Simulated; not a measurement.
# Screened interactions in PrO2 (Fm-3m), part 2 of 2

How strongly is the local Coulomb interaction screened in PrO2 (Fm-3m)?

Non-magnetic LDA, then constrained RPA, plane waves, PAW.

So far. Step 3 (Constrained RPA: Pr f, bands v1 to c6, 6×6×6 mesh …): On the Pr f shell, screening brings the on-site interaction from 24.0 eV down to U = 3.27 eV.

The database entry behind the starting cell differs from later determinations by our own check (0.1 to 0.3 % short, probably kX units), so it need not match the best structure at ambient conditions.

## Step 4: Constrained RPA: Pr f + anion p, bands v7 to c6, 6×6×6 mesh, medium accuracy

Level of this step: constrained RPA on LDA, plane waves, PAW.

File input.yaml:

```yaml
crystal:
  lattice:
    - [-2.6905, -2.6905, 0.0]
    - [-2.6905, 0.0, -2.6905]
    - [0.0, -2.6905, -2.6905]
  atoms:
    - { symbol: Pr, position: [0.0, 0.0, 0.0] }
    - { symbol: O, position: [0.25, 0.25, 0.25] }
    - { symbol: O, position: [0.75, 0.75, 0.75] }
kpoints:
  mp_grid: { grid: [12, 12, 12] }
hamiltonian:
  xc: lda
scf:
  occupations: { method: gaussian, width: 0.08 }
  n_extra_bands: 21
  max_iter: 150
  lower_state_search: "off"
output:
  crpa:
    kmesh: [6, 6, 6]
    target_bands: [v7, c6]
    projections: [{ species: Pr, l: f, shell: 4 }, { species: O, l: p, shell: 2 }]
  local_orbitals:
    kmesh: [6, 6, 6]
    orbitals: [{ species: Pr, l: f, shell: 4 }, { species: O, l: p, shell: 2 }]
    window: { bands: [v7, c6] }
    seedname: lo
```

The run is started by

```console
dft run input.yaml --threads 8 --pin off --max-ram 14745MiB --backend cpu --events-out ev --progress --plain --runs-dir out
```

Numbers of over 12 decimals in the logs are rounded to 6 here.

What it wrote:

```text
[...]
Crystal: 3 atoms, lattice volume = 38.952 Å³
Basis set: ecut = 420 eV, 749 PW (Γ)
Bands: 34, of which v1, the nominal top of the filled ones, is band 13 counted from 1 (12 counted from 0)
Symmetry: 48 space group operations
[...]
k-points: 72 of 1728
[...]
SCF iter   1: F=—  HF=-7867.460808 eV  |F-HF|=—  |Δ(HF+E_count)|=         —  Δρ=3.66e-2  dr2=5.47e-1  ethr=1.77e-3  ⟨swp⟩=5.1  Hψ=11620  notcnv=0  defer=258
[...]
SCF iter   8: F=-7867.410238 eV  HF=-7867.410238 eV  |F-HF|=3.65e-8  |Δ(HF+E_count)|=   1.80e-8  Δρ=9.20e-6  dr2=3.68e-8  ethr=4.00e-10  ⟨swp⟩=2.0  Hψ=3664  notcnv=0
SCF 1 converged in 8 iterations: F = -7867.410238 eV  dr2 = 3.68e-8
[...]
cRPA screening: q 1/216
cRPA screening: q 2/216
cRPA screening: q 8/216 (q-point 3)
cRPA screening: q 14/216 (q-point 4)
cRPA screening: q 17/216 (q-point 8)
cRPA screening: q 23/216 (q-point 9)
cRPA screening: q 35/216 (q-point 10)
cRPA screening: q 47/216 (q-point 11)
cRPA screening: q 59/216 (q-point 12)
cRPA screening: q 65/216 (q-point 15)
[...]
cRPA screening: q 198/216 (q-point 89)
cRPA screening: q 204/216 (q-point 94)
cRPA screening: q 210/216 (q-point 95)
cRPA screening: q 216/216 (q-point 130)
SCF converged after 8 iterations
Free energy (F): -7867.410238 eV
[...]
Internal energy: -7867.356556 eV  (E = F + TS)
E sigma→0 (E₀):  -7867.383397 eV
Entropy (-TS):   -0.053682 eV (-17.894 meV/atom)
Fermi energy:    12.549541 eV
[...]
--- Band table (eV; the first three rows and the last of 72) ---
  k-point 0: bands = [... 9 lower, 10.2030, 10.2030, 10.2030, 12.7151, 12.7151, 12.7151, 12.9363, 13.4620, ... 17 higher]
  k-point 1: bands = [... 9 lower, 10.1339, 10.1764, 10.1764, 12.7106, 12.7106, 12.7157, 12.9460, 13.3944, ... 17 higher]
  k-point 2: bands = [... 9 lower, 9.9656, 10.1083, 10.1083, 12.6958, 12.6958, 12.7172, 12.9739, 13.2295, ... 17 higher]
  k-point 71: bands = [... 9 lower, 9.7287, 10.0845, 10.2044, 12.5549, 12.6393, 12.6393, 12.8563, 12.8617, ... 17 higher]
[...]
χ-basis size per q: N_G = 136..150
[...]
Each shell's averages of U are screened by what lies outside the whole window alone: parameters of one model of all the shells.
[...]
screened: U = 11.3723 eV, U' = 10.1314 eV, J = 0.5843 eV
      screened, to within: U = 1.5e-2 eV, U' = 1.5e-2 eV, J = 8.5e-4 eV
      bare: V = 26.0933 eV, V' = 24.5586 eV, J = 0.7126 eV
    Site 1, 2P, 3 of 3 p orbitals (Wannier functions 8, 9, 10; wannier90's mr 1, 2, 3):
      screened: U = 6.1110 eV, U' = 4.8641 eV, J = 0.6346 eV
      screened, to within: U = 7.1e-3 eV, U' = 7.1e-3 eV, J = 9.2e-4 eV
      bare: V = 17.5285 eV, V' = 15.9066 eV, J = 0.8264 eV
    Site 2, 2P, 3 of 3 p orbitals (Wannier functions 11, 12, 13; wannier90's mr 1, 2, 3):
      screened: U = 6.1110 eV, U' = 4.8641 eV, J = 0.6346 eV
      screened, to within: U = 7.1e-3 eV, U' = 7.1e-3 eV, J = 9.2e-4 eV
      bare: V = 17.5285 eV, V' = 15.9066 eV, J = 0.8264 eV
[...]
```

Elapsed: 9.1 min, on 8 threads of Arm Neoverse V1, shared host; peak memory 0.86 GiB.

Numbers from this step:

* U: 11.37 eV
* U prime (inter-orbital): 10.13 eV
* J: 0.5843 eV
* bare V: 26.09 eV
* bare J: 0.7126 eV
* stated bound on U: 0.01435 eV
* U over bare V: 0.4358
* electrons in the window: 13.00
* head of the constrained inverse dielectric matrix: 0.2987
* least eigenvalue of the projection's overlap: 0.5940
* target functions: 13
* bands in the sums: 38
* r.m.s. miss of the model bands: 7.45e-4 eV
* width of the target bands: 6.925 eV
* weight of the projected orbitals in the window: 0.9164

On the Pr f shell, screening brings the on-site interaction from 26.1 eV down to U = 11.37 eV.

Kanamori averages over each shell's functions. Crpa shells, by row:

| site | element | shell | orbitals | U (eV) | U' (eV) | J (eV) | bare V (eV) | bare V' (eV) | bare J (eV) | bound on U (eV) |
| --- | --- | --- | --- | --- | --- | --- | --- | --- | --- | --- |
| 1 | Pr | 4F | 7 | 11.37 | 10.13 | 0.5843 | 26.09 | 24.56 | 0.7126 | 0.01435 |
| 2 | O | 2P | 3 | 6.111 | 4.864 | 0.6346 | 17.53 | 15.91 | 0.8264 | 0.0071 |
| 3 | O | 2P | 3 | 6.111 | 4.864 | 0.6346 | 17.53 | 15.91 | 0.8264 | 0.0071 |

Projected local orbitals of the target window. Electronic bands along the path, in eV, zero at the Fermi level; # counts the bands kept:

| point | #3 | #4 | #5 | #6 | #7 | #8 | #9 | #10 |
| --- | --- | --- | --- | --- | --- | --- | --- | --- |
| Γ | -5.61 | -2.35 | -2.35 | -2.35 | 0.17 | 0.17 | 0.17 | 0.39 |
| halfway | -4.23 | -4.06 | -2.01 | -2.01 | 0.03 | 0.19 | 0.19 | 0.37 |
| X | -3.02 | -2.47 | -2.47 | -2.36 | -0.09 | 0.05 | 0.05 | 0.21 |
| halfway | -3.04 | -2.66 | -2.42 | -2.30 | -0.03 | 0.04 | 0.06 | 0.21 |
| U | -3.12 | -3.09 | -2.50 | -2.02 | 0.01 | 0.08 | 0.08 | 0.22 |
| jump to K | -3.12 | -3.09 | -2.50 | -2.02 | 0.01 | 0.08 | 0.08 | 0.22 |
| halfway | -3.91 | -3.30 | -2.91 | -1.89 | 0.06 | 0.13 | 0.20 | 0.45 |
| Γ | -5.61 | -2.35 | -2.35 | -2.35 | 0.17 | 0.17 | 0.17 | 0.39 |
| halfway | -4.30 | -2.76 | -2.52 | -2.52 | 0.12 | 0.12 | 0.17 | 0.40 |
| L | -3.08 | -2.99 | -2.57 | -2.57 | -0.07 | 0.07 | 0.07 | 0.17 |
| halfway | -3.89 | -2.85 | -2.67 | -1.95 | -0.02 | 0.07 | 0.15 | 0.18 |
| W | -2.82 | -2.82 | -2.46 | -2.35 | 0.00 | 0.09 | 0.09 | 0.31 |
| halfway | -2.97 | -2.60 | -2.47 | -2.35 | 0.01 | 0.03 | 0.07 | 0.21 |
| X | -3.02 | -2.47 | -2.47 | -2.36 | -0.09 | 0.05 | 0.05 | 0.21 |

The same for Kohn-Sham, solved directly:

| point | #3 | #4 | #5 | #6 | #7 | #8 | #9 | #10 |
| --- | --- | --- | --- | --- | --- | --- | --- | --- |
| Γ | -5.61 | -2.35 | -2.35 | -2.35 | 0.17 | 0.17 | 0.17 | 0.39 |
| X | -3.02 | -2.47 | -2.47 | -2.36 | -0.09 | 0.05 | 0.05 | 0.21 |
| U | -3.12 | -3.09 | -2.50 | -2.02 | 0.01 | 0.08 | 0.08 | 0.22 |
| K | -3.12 | -3.09 | -2.50 | -2.02 | 0.01 | 0.08 | 0.08 | 0.22 |
| Γ | -5.61 | -2.35 | -2.35 | -2.35 | 0.17 | 0.17 | 0.17 | 0.39 |
| L | -3.08 | -2.99 | -2.57 | -2.57 | -0.07 | 0.07 | 0.07 | 0.17 |
| W | -2.82 | -2.82 | -2.47 | -2.35 | 0.01 | 0.09 | 0.09 | 0.31 |
| X | -3.02 | -2.47 | -2.47 | -2.36 | -0.09 | 0.05 | 0.05 | 0.21 |

Onsite levels, by row:

| orbital | level less Fermi level (eV) |
| --- | --- |
| Pr1 fz3 | 0.0413 |
| Pr1 fxz2 | 0.007 |
| Pr1 fyz2 | 0.007 |
| Pr1 fz(x2-y2) | -0.0136 |
| Pr1 fxyz | 0.0528 |
| Pr1 fx(x2-3y2) | 0.0207 |
| Pr1 fy(3x2-y2) | 0.0207 |
| O2 pz | -3.049 |
| O2 px | -3.049 |
| O2 py | -3.049 |
| O3 pz | -3.049 |
| O3 px | -3.049 |
| O3 py | -3.049 |

Largest distinct elements between sites. Hoppings, by row:

| from | to | cell | distance (Å) | t (eV) |
| --- | --- | --- | --- | --- |
| O3 pz | O2 pz | 1 0 0 | 2.69 | 0.5608 |
| Pr1 fxyz | O2 pz | -1 0 0 | 2.33 | 0.2951 |
| O2 pz | Pr1 fz3 | 0 1 0 | 2.33 | -0.2798 |
| O2 pz | O3 pz | -1 1 -1 | 4.66 | 0.2701 |
| Pr1 fz(x2-y2) | O3 py | -1 0 -1 | 2.33 | -0.2233 |
| O2 px | Pr1 fx(x2-3y2) | 0 0 0 | 2.33 | -0.2212 |
| O3 px | Pr1 fyz2 | 0 1 1 | 2.33 | 0.2133 |
| O2 px | O3 py | 0 -1 -1 | 2.69 | 0.2014 |
| O3 pz | Pr1 fy(3x2-y2) | 0 1 1 | 2.33 | -0.1842 |
| O2 py | O3 pz | -1 1 -1 | 4.66 | -0.1833 |
| Pr1 fxz2 | O2 px | -1 0 0 | 2.33 | 0.1713 |
| O2 px | O2 px | 1 -1 0 | 3.805 | -0.1454 |

## Step 5: The windows together

Times are wall times on 8 threads of Arm Neoverse V1, shared host, good to a factor of about two.

| target | bands | functions | width (eV) | bare V (eV) | U (eV) | U′ (eV) | J (eV) | U/V | time |
| --- | --- | --- | --- | --- | --- | --- | --- | --- | --- |
| Pr f | v1–c6 | 7 | 1.22 | 24.04 | 3.27 | 2.25 | 0.48 | 0.14 | 4.1 min |
| Pr f + anion p | v7–c6 | 13 | 6.93 | 26.09 | 11.37 | 10.13 | 0.58 | 0.44 | 9.1 min |

## Step 6: Summary of results

```
Pr f           : U 3.27 eV, U′ 2.25 eV, J 0.48 eV, bare V 24.0 eV
Pr f + anion p : U 11.37 eV, U′ 10.13 eV, J 0.58 eV, bare V 26.1 eV
method         : constrained RPA on non-magnetic LDA, 6×6×6 mesh, static; search for lower states off
```

For Pr f, screening cuts the on-site interaction from 24.04 eV to 3.27 eV (14 %), while J goes only from 0.65 eV to 0.48 eV: the monopole is screened far more than the multipoles. U − 2J differs from U′ by +0.06 eV, so the Kanamori relation holds well. U is 2.7 times the width of the target bands. With the window Pr f + anion p U becomes 11.37 eV and the bare V 26.09 eV, so U/V goes from 0.14 to 0.44. The parent state is non-magnetic and the interaction static (zero frequency); U depends on the window and the orbitals, so it belongs to this model alone. The bands cross the Fermi level under this constraint, which need not be the crystal's state: magnetic order, correlation or a lattice distortion may open a gap. A window that holds the anion p bands defines a model with explicit ligands; its U belongs to that model and is not the U of DFT+U.

[Paths, hosts, dates, memory and timing lines, banners, echoed tables and standing remarks are left out of the program output.]

[Logs are printed without paths, hosts, clocks, repeated set-up lines and the standing remarks that a program may print on its own settings, such as how far it seeks lower states.]

[Runs of the session that timed out or met a known fault of the program may be left out.]

[Hosts, paths, dates, database ids (printed as entryN), source tags and the programs' standing remarks are cut or masked in the printed files.]
